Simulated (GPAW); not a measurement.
# Near-edge structure at the P K edge of NbPS (Immm)

What does one-electron theory with a core hole give for the P K edge of NbPS (Immm)?

Main program and level: GPAW 26.7.0; X-ray absorption from dipole matrix elements to empty bands, plane-wave PAW LDA.

Report form: the programs' logs are mostly left out.

## (1) Starting point

The structure is orthorhombic, space group Immm (No. 71). The conventional cell has a = 3.438 Å, b = 4.725 Å, c = 11.880 Å, α = 90.00°, β = 90.00°, γ = 90.00°. Nearest to Nb lie 4 P at 2.58 Å and 4 S at 2.59 to 2.61 Å. Nearest to S lie 4 Nb at 2.59 to 2.61 Å. Nearest to P lie 2 P at 2.22 to 2.50 Å and 4 Nb at 2.58 Å. Farther neighbours and most contacts between anions are not listed.

As a file:

```cif
data_structure
_symmetry_space_group_name_H-M 'P 1'
_symmetry_Int_Tables_number 1
_cell_length_a 6.6197
_cell_length_b 6.6197
_cell_length_c 6.6197
_cell_angle_alpha 149.898
_cell_angle_beta 138.181
_cell_angle_gamma 52.382
_cell_volume 96.49
loop_
_atom_site_label
_atom_site_type_symbol
_atom_site_fract_x
_atom_site_fract_y
_atom_site_fract_z
_atom_site_occupancy
Nb1 Nb 0.62320 0.12320 0.50000 1
Nb2 Nb 0.37680 0.87680 0.50000 1
S3 S 0.21200 0.21200 0.00000 1
S4 S 0.78800 0.78800 0.00000 1
P5 P 0.76500 0.50000 0.26500 1
P6 P 0.23500 0.50000 0.73500 1
```

## (2) Ground state of the crystal

A plain self-consistent run shows whether there is a gap, which decides the set-up of the core-hole run.

Input file scf.py:

```python
import numpy as np
from ase import Atoms
from ase.parallel import parprint, paropen
from gpaw import GPAW, PW, FermiDirac, Mixer, MixerDif, setup_paths
from gpaw.test import gen
setup_paths.insert(0, '.')
gen('P', name='nch1s', xcname='LDA', corehole=(1, 0, 0), write_xml=True)
from gpaw.mpi import world
world.barrier()

atoms = Atoms('Nb2S2P2',
    cell=[[-1.719, 2.3625, 5.94],
     [1.719, -2.3625, 5.94],
     [1.719, 2.3625, -5.94]],
    scaled_positions=[[0.6232, 0.1232, 0.5],
     [0.3768, 0.8768, 0.5],
     [0.212, 0.212, 0],
     [0.788, 0.788, 0],
     [0.765, 0.5, 0.265],
     [0.235, 0.5, 0.735]],
    pbc=True)
atoms.calc = calc = GPAW(legacy_gpaw=True, mode=PW(430), xc='LDA', setups={4: 'nch1s'},
    kpts={'size': (9, 9, 9), 'gamma': True}, occupations=FermiDirac(0.05),
    charge=0, mixer=Mixer(0.1, 5, 50), maxiter=150,
    convergence={'density': 0.0001}, txt='scf.txt')
energy = atoms.get_potential_energy() + calc.get_reference_energy()
ef = calc.get_fermi_level()
out = dict(energy=energy, fermi=ef, forces=atoms.get_forces().tolist())
parprint(f'all-electron energy {energy:.4f} eV, Fermi level {ef:.4f} eV')
ev = np.array([[calc.get_eigenvalues(k, s) for k in range(len(calc.get_ibz_k_points()))] for s in range(calc.get_number_of_spins())])
out['homo'], out['lumo'], out['counts'] = ev[ev < ef].max(), ev[ev > ef].min(), sorted(set((ev < ef).sum((0, 2)).tolist()))
out['filled'] = (ev[:, 0] < ef).sum(1).tolist()
import json
with paropen('out.json', 'w') as f:
    json.dump(out, f)
```

Started as:

```sh
> OMP_NUM_THREADS=1 mpirun -n 4 gpaw python scf.py
```

Run time: 63 s. Hardware: 4 MPI ranks of Arm Neoverse V2, shared host; peak memory 0.27 GiB.

The mesh shows no gap, so the system is treated as a metal and the core electron is put at the Fermi level (neutral cell).

## (3) Supercell without a hole, the energy reference

The photon energy needs a difference of total energies, so the cell and mesh of the coming hole run are first run without a hole.

Changes to scf.py since step 2:

```diff
@@ -10,15 +10,33 @@
 
-atoms = Atoms('Nb2S2P2',
-    cell=[[-1.719, 2.3625, 5.94],
-     [1.719, -2.3625, 5.94],
-     [1.719, 2.3625, -5.94]],
-    scaled_positions=[[0.6232, 0.1232, 0.5],
-     [0.3768, 0.8768, 0.5],
-     [0.212, 0.212, 0],
-     [0.788, 0.788, 0],
-     [0.765, 0.5, 0.265],
-     [0.235, 0.5, 0.735]],
+atoms = Atoms('Nb8S8P8',
+    cell=[[1.719, 2.3625, 5.94],
+     [-6.876, 0, 0],
+     [-1.719, -7.0875, 5.94]],
+    scaled_positions=[[0.4348, 0.1558, 0.8116],
+     [0.9348, 0.4058, 0.3116],
+     [0.4348, 0.6558, 0.8116],
+     [0.9348, 0.9058, 0.3116],
+     [0.5652, 0.8442, 0.1884],
+     [0.0652, 0.0942, 0.6884],
+     [0.5652, 0.3442, 0.1884],
+     [0.0652, 0.5942, 0.6884],
+     [0.318, 0.053, 0.106],
+     [0.818, 0.303, 0.606],
+     [0.318, 0.553, 0.106],
+     [0.818, 0.803, 0.606],
+     [0.182, 0.197, 0.394],
+     [0.682, 0.447, 0.894],
+     [0.182, 0.697, 0.394],
+     [0.682, 0.947, 0.894],
+     [0.8825, 0.19125, 0.1175],
+     [0.3825, 0.44125, 0.6175],
+     [0.8825, 0.69125, 0.1175],
+     [0.3825, 0.94125, 0.6175],
+     [0.1175, 0.80875, 0.8825],
+     [0.6175, 0.05875, 0.3825],
+     [0.1175, 0.30875, 0.8825],
+     [0.6175, 0.55875, 0.3825]],
     pbc=True)
-atoms.calc = calc = GPAW(legacy_gpaw=True, mode=PW(430), xc='LDA', setups={4: 'nch1s'},
-    kpts={'size': (9, 9, 9), 'gamma': True}, occupations=FermiDirac(0.05),
+atoms.calc = calc = GPAW(legacy_gpaw=True, mode=PW(430), xc='LDA', setups={16: 'nch1s'},
+    kpts={'size': (3, 3, 2), 'gamma': True}, occupations=FermiDirac(0.1),
     charge=0, mixer=Mixer(0.1, 5, 50), maxiter=150,
```

It took 1.8 min on 4 MPI ranks; peak memory 0.35 GiB; 7.3 min of CPU time.

Reference energy: -991341.975 eV with the cores included.

## (4) Spectrum with XCH, P atom 5

The holes are 6.6 Å apart. In GPAW the data set carries the hole's charge, so charge=0 means a charged cell and charge=-1 a neutral one. The excited electron is kept in the cell, where it fills the lowest empty states and screens the hole. After the field has converged, empty bands are computed with the density fixed and the dipole matrix elements are summed.

The absorber has 1 P at 2.22 Å, 1 P at 2.50 Å and 4 Nb at 2.58 Å (6-fold, site symmetry m2m).

Input file xas.py:

```python
import numpy as np
from ase import Atoms
from ase.parallel import parprint, paropen
from gpaw import GPAW, PW, FermiDirac, Mixer, MixerDif, setup_paths
from gpaw.test import gen
setup_paths.insert(0, '.')
gen('P', name='fch1s', xcname='LDA', corehole=(1, 0, 1), write_xml=True)
from gpaw.mpi import world
world.barrier()

atoms = Atoms('Nb8S8P8',
    cell=[[1.719, 2.3625, 5.94],
     [-6.876, 0, 0],
     [-1.719, -7.0875, 5.94]],
    scaled_positions=[[0.4348, 0.1558, 0.8116],
     [0.9348, 0.4058, 0.3116],
     [0.4348, 0.6558, 0.8116],
     [0.9348, 0.9058, 0.3116],
     [0.5652, 0.8442, 0.1884],
     [0.0652, 0.0942, 0.6884],
     [0.5652, 0.3442, 0.1884],
     [0.0652, 0.5942, 0.6884],
     [0.318, 0.053, 0.106],
     [0.818, 0.303, 0.606],
     [0.318, 0.553, 0.106],
     [0.818, 0.803, 0.606],
     [0.182, 0.197, 0.394],
     [0.682, 0.447, 0.894],
     [0.182, 0.697, 0.394],
     [0.682, 0.947, 0.894],
     [0.8825, 0.19125, 0.1175],
     [0.3825, 0.44125, 0.6175],
     [0.8825, 0.69125, 0.1175],
     [0.3825, 0.94125, 0.6175],
     [0.1175, 0.80875, 0.8825],
     [0.6175, 0.05875, 0.3825],
     [0.1175, 0.30875, 0.8825],
     [0.6175, 0.55875, 0.3825]],
    pbc=True)
atoms.calc = calc = GPAW(legacy_gpaw=True, mode=PW(430), xc='LDA', setups={16: 'fch1s'},
    kpts={'size': (3, 3, 2), 'gamma': True}, occupations=FermiDirac(0.1),
    charge=-1, mixer=Mixer(0.1, 5, 50), maxiter=150,
    convergence={'density': 0.0001}, txt='scf.txt')
energy = atoms.get_potential_energy() + calc.get_reference_energy()
ef = calc.get_fermi_level()
out = dict(energy=energy, fermi=ef, forces=atoms.get_forces().tolist())
parprint(f'all-electron energy {energy:.4f} eV, Fermi level {ef:.4f} eV')
ev = np.array([[calc.get_eigenvalues(k, s) for k in range(len(calc.get_ibz_k_points()))] for s in range(calc.get_number_of_spins())])
out['homo'], out['lumo'], out['counts'] = ev[ev < ef].max(), ev[ev > ef].min(), sorted(set((ev < ef).sum((0, 2)).tolist()))
out['filled'] = (ev[:, 0] < ef).sum(1).tolist()

from ase.units import Ha
from gpaw.xas import dipole_matrix_elements
nb = int(calc.get_number_of_electrons() / 2) + 272
top, nb = nb, nb + 8 + nb // 12
nscf = calc.fixed_density(kpts={'size': (4, 3, 3), 'gamma': True}, nbands=nb,
    convergence={'bands': top, 'eigenstates': 1e-5}, maxiter=60, txt='nscf.txt')
cell = atoms.cell.array
ops = [cell.T @ U.T @ np.linalg.inv(cell.T) for U in nscf.wfs.kd.symmetry.op_scc]
E = np.arange(-6, 34, 0.1)
fwhm = np.interp(E, [4, 25], [0.9, 3.5])
Y, X, zero, highest = 0, 0, 1e9, 1e9
for spin in range(nscf.get_number_of_spins()):
    wfs = nscf.wfs
    A = dipole_matrix_elements(wfs.setups[16])
    eps = np.zeros((wfs.kd.nibzkpts, nb))
    d = np.zeros((3, A.shape[1], wfs.kd.nibzkpts, nb), complex)
    for kpt in wfs.kpt_u:
        if kpt.s == spin and 16 in kpt.P_ani:
            eps[kpt.k] = kpt.eps_n * Ha
            d[:, :, kpt.k] = (kpt.weight * wfs.nspins / 2) ** 0.5 * np.inner(A, kpt.P_ani[16])
    world.sum(eps)
    world.sum(d)
    T = np.einsum('amkn,bmkn->abkn', d, d.conj()).real
    T = sum(np.einsum('ai,ijkn,bj->abkn', R, T, R) for R in ops) / len(ops)
    empty = eps > ef
    zero, highest = min(zero, eps[empty].min()), min(highest, eps[:, top - 1].min())
    lines = [(eps, T, empty)] if spin == 0 else lines + [(eps, T, empty)]
for eps, T, empty in lines:
    f = np.einsum('aakn->akn', T).reshape(3, -1)
    x = eps.ravel() - zero
    w = np.interp(x, E, fwhm) / 2.35482
    g = np.exp(-0.5 * ((E[:, None] - x) / w) ** 2) / (w * (2 * np.pi) ** 0.5)
    Y = Y + (f * empty.ravel()) @ g.T
    X = X + (f * ~empty.ravel()) @ g.T
out.update(E=E.round(2).tolist(), xas=Y.tolist(), xes=X.tolist(), zero=zero, valid=highest - zero, nk=len(eps), nb=nb)
for i in range(0, len(E), 10):
    parprint(f'{E[i]:7.2f}', *(f'{v:10.3e}' for v in Y[:, i]))
import json
with paropen('out.json', 'w') as f:
    json.dump(out, f)
```

Started as:

```sh
> OMP_NUM_THREADS=1 mpirun -n 4 gpaw python xas.py
```

It took 14 min on 4 MPI ranks; peak memory 0.86 GiB.

The P K spectrum, P atom 5, excited-electron core hole (neutral cell) (energy from the lowest empty level; intensity scaled to a mean of 1 over the first 20 eV; polarised curves are means over the symmetry-equivalent atoms):

| E (eV) | isotropic | ε ∥ x | ε ∥ y | ε ∥ z |
| --- | --- | --- | --- | --- |
| -2.00 | 0.00 | 0.00 | 0.00 | 0.00 |
| -1.25 | 0.00 | 0.00 | 0.00 | 0.00 |
| -0.50 | 0.12 | 0.07 | 0.22 | 0.09 |
| 0.25 | 0.79 | 0.50 | 1.08 | 0.77 |
| 1.00 | 0.98 | 0.71 | 1.21 | 1.02 |
| 1.75 | 1.76 | 1.43 | 1.83 | 2.01 |
| 2.50 | 1.91 | 1.99 | 1.93 | 1.80 |
| 3.25 | 1.75 | 1.70 | 1.93 | 1.61 |
| 4.00 | 1.90 | 1.79 | 2.62 | 1.29 |
| 4.75 | 1.05 | 0.98 | 1.37 | 0.81 |
| 5.50 | 0.73 | 0.58 | 1.27 | 0.34 |
| 6.25 | 0.86 | 0.60 | 1.64 | 0.32 |
| 7.00 | 0.98 | 0.66 | 1.75 | 0.54 |
| 7.75 | 0.95 | 0.66 | 1.36 | 0.84 |
| 8.50 | 0.88 | 0.84 | 0.85 | 0.96 |
| 9.25 | 0.96 | 1.19 | 0.60 | 1.09 |
| 10.00 | 0.99 | 1.22 | 0.51 | 1.24 |
| 10.75 | 0.93 | 1.09 | 0.51 | 1.20 |
| 11.50 | 0.86 | 1.02 | 0.49 | 1.07 |
| 12.25 | 0.78 | 0.95 | 0.44 | 0.95 |
| 13.00 | 0.73 | 0.86 | 0.46 | 0.86 |
| 13.75 | 0.70 | 0.77 | 0.56 | 0.78 |
| 14.50 | 0.71 | 0.74 | 0.67 | 0.71 |
| 15.25 | 0.74 | 0.77 | 0.77 | 0.67 |
| 16.00 | 0.76 | 0.77 | 0.86 | 0.65 |
| 16.75 | 0.78 | 0.73 | 0.96 | 0.65 |
| 17.50 | 0.82 | 0.69 | 1.07 | 0.69 |
| 18.25 | 0.86 | 0.70 | 1.13 | 0.76 |
| 19.00 | 0.89 | 0.73 | 1.12 | 0.83 |
| 19.75 | 0.87 | 0.74 | 1.03 | 0.85 |
| 20.50 | 0.83 | 0.73 | 0.91 | 0.84 |
| 21.25 | 0.79 | 0.73 | 0.82 | 0.81 |
| 22.00 | 0.76 | 0.74 | 0.77 | 0.78 |
| 22.75 | 0.75 | 0.74 | 0.74 | 0.76 |
| 23.50 | 0.74 | 0.73 | 0.73 | 0.75 |
| 24.25 | 0.73 | 0.74 | 0.71 | 0.75 |
| 25.00 | 0.74 | 0.78 | 0.68 | 0.75 |
| 25.75 | 0.75 | 0.84 | 0.66 | 0.76 |
| 26.50 | 0.77 | 0.89 | 0.65 | 0.78 |
| 27.25 | 0.80 | 0.92 | 0.67 | 0.81 |
| 28.00 | 0.82 | 0.92 | 0.69 | 0.84 |
| 28.75 | 0.82 | 0.88 | 0.70 | 0.88 |
| 29.50 | 0.80 | 0.82 | 0.69 | 0.89 |
| 30.25 | 0.76 | 0.77 | 0.65 | 0.87 |
| 31.00 | 0.72 | 0.72 | 0.61 | 0.83 |

Main maxima below 24 eV (height): 2.7 eV (1.93), 3.9 eV (1.92), 7.3 eV (0.99), 9.8 eV (1.00) and 19.1 eV (0.89). A K edge sees empty p states on the absorber.

The total-energy difference is 2147.25 eV. One term is added: -15.84 eV, since the hole is spin-paired here and a spin-polarised one costs that much less in the free atom (computed apart). The photon energy is then 2131.41 eV. The functional leaves an error in such absolute values: in the free atom LDA prices this hole 8.5 eV below PBE (computed apart), and PBE is itself good to a few eV.

## (5) Outcome

| Item | Value |
| --- | --- |
| absorber and edge | P K, atom 5 of the ground-state input (counted from 1) |
| surroundings | 1 P at 2.22 Å, 1 P at 2.50 Å and 4 Nb at 2.58 Å (6-fold, site symmetry m2m) |
| highest intensity below 16 eV | 2.7 eV above the zero, height 1.93 |
| photon energy of the zero, with the added terms | 2131.4 eV (raw 2147.2 eV; LDA puts this hole about 8 eV below PBE, itself good to a few eV) |

**Reading.** The P K edge of atom 5, with 1 P at 2.22 Å, 1 P at 2.50 Å and 4 Nb at 2.58 Å (6-fold, site symmetry m2m), has its highest intensity of the first 16 eV at 2.7 eV above the zero, near 2134 eV in photon energy (LDA puts this hole about 8 eV below PBE, itself good to a few eV), 1.9 times the mean level of the first 20 eV (Gaussian full width 0.9 eV up to 4 eV, rising linearly to 3.5 eV at 25 eV). At the P K edge of atom 5 polarisation matters most near 6.5 eV, where the curves differ by 1.4 on this scale. The unit cell's mesh shows no gap over 0.35 eV. That is right for a metallic compound; for a small-gap or correlated insulator it would be the fault of the functional or of the assumed magnetic order, and the hole would be screened too well. The mesh is coarse (0.33 Å⁻¹ between points), so small maxima may be mesh ripples. Lifetime broadening is put in by hand, and intensities beyond about 20 eV depend on it and on the partial waves; weight that the partial waves miss at high energy is lost. The structure is a published determination, not relaxed.

[Logs are printed without paths, hosts, clocks, repeated set-up lines and the standing remarks that a program may print on its own settings, such as how far it seeks lower states.]

[Hosts, paths, dates, database ids (printed as entryN), source tags and the programs' standing remarks are cut or masked in the printed files.]

[Lists of maxima count a maximum above −3 eV only where it reaches 4 % of the highest in the window and stands out from its surroundings by 2 % of it (1.5 % where it reaches 55 %); shoulders and weaker maxima are passed over, and of the rest the first, up to two pre-edge ones and the few strongest are named.]
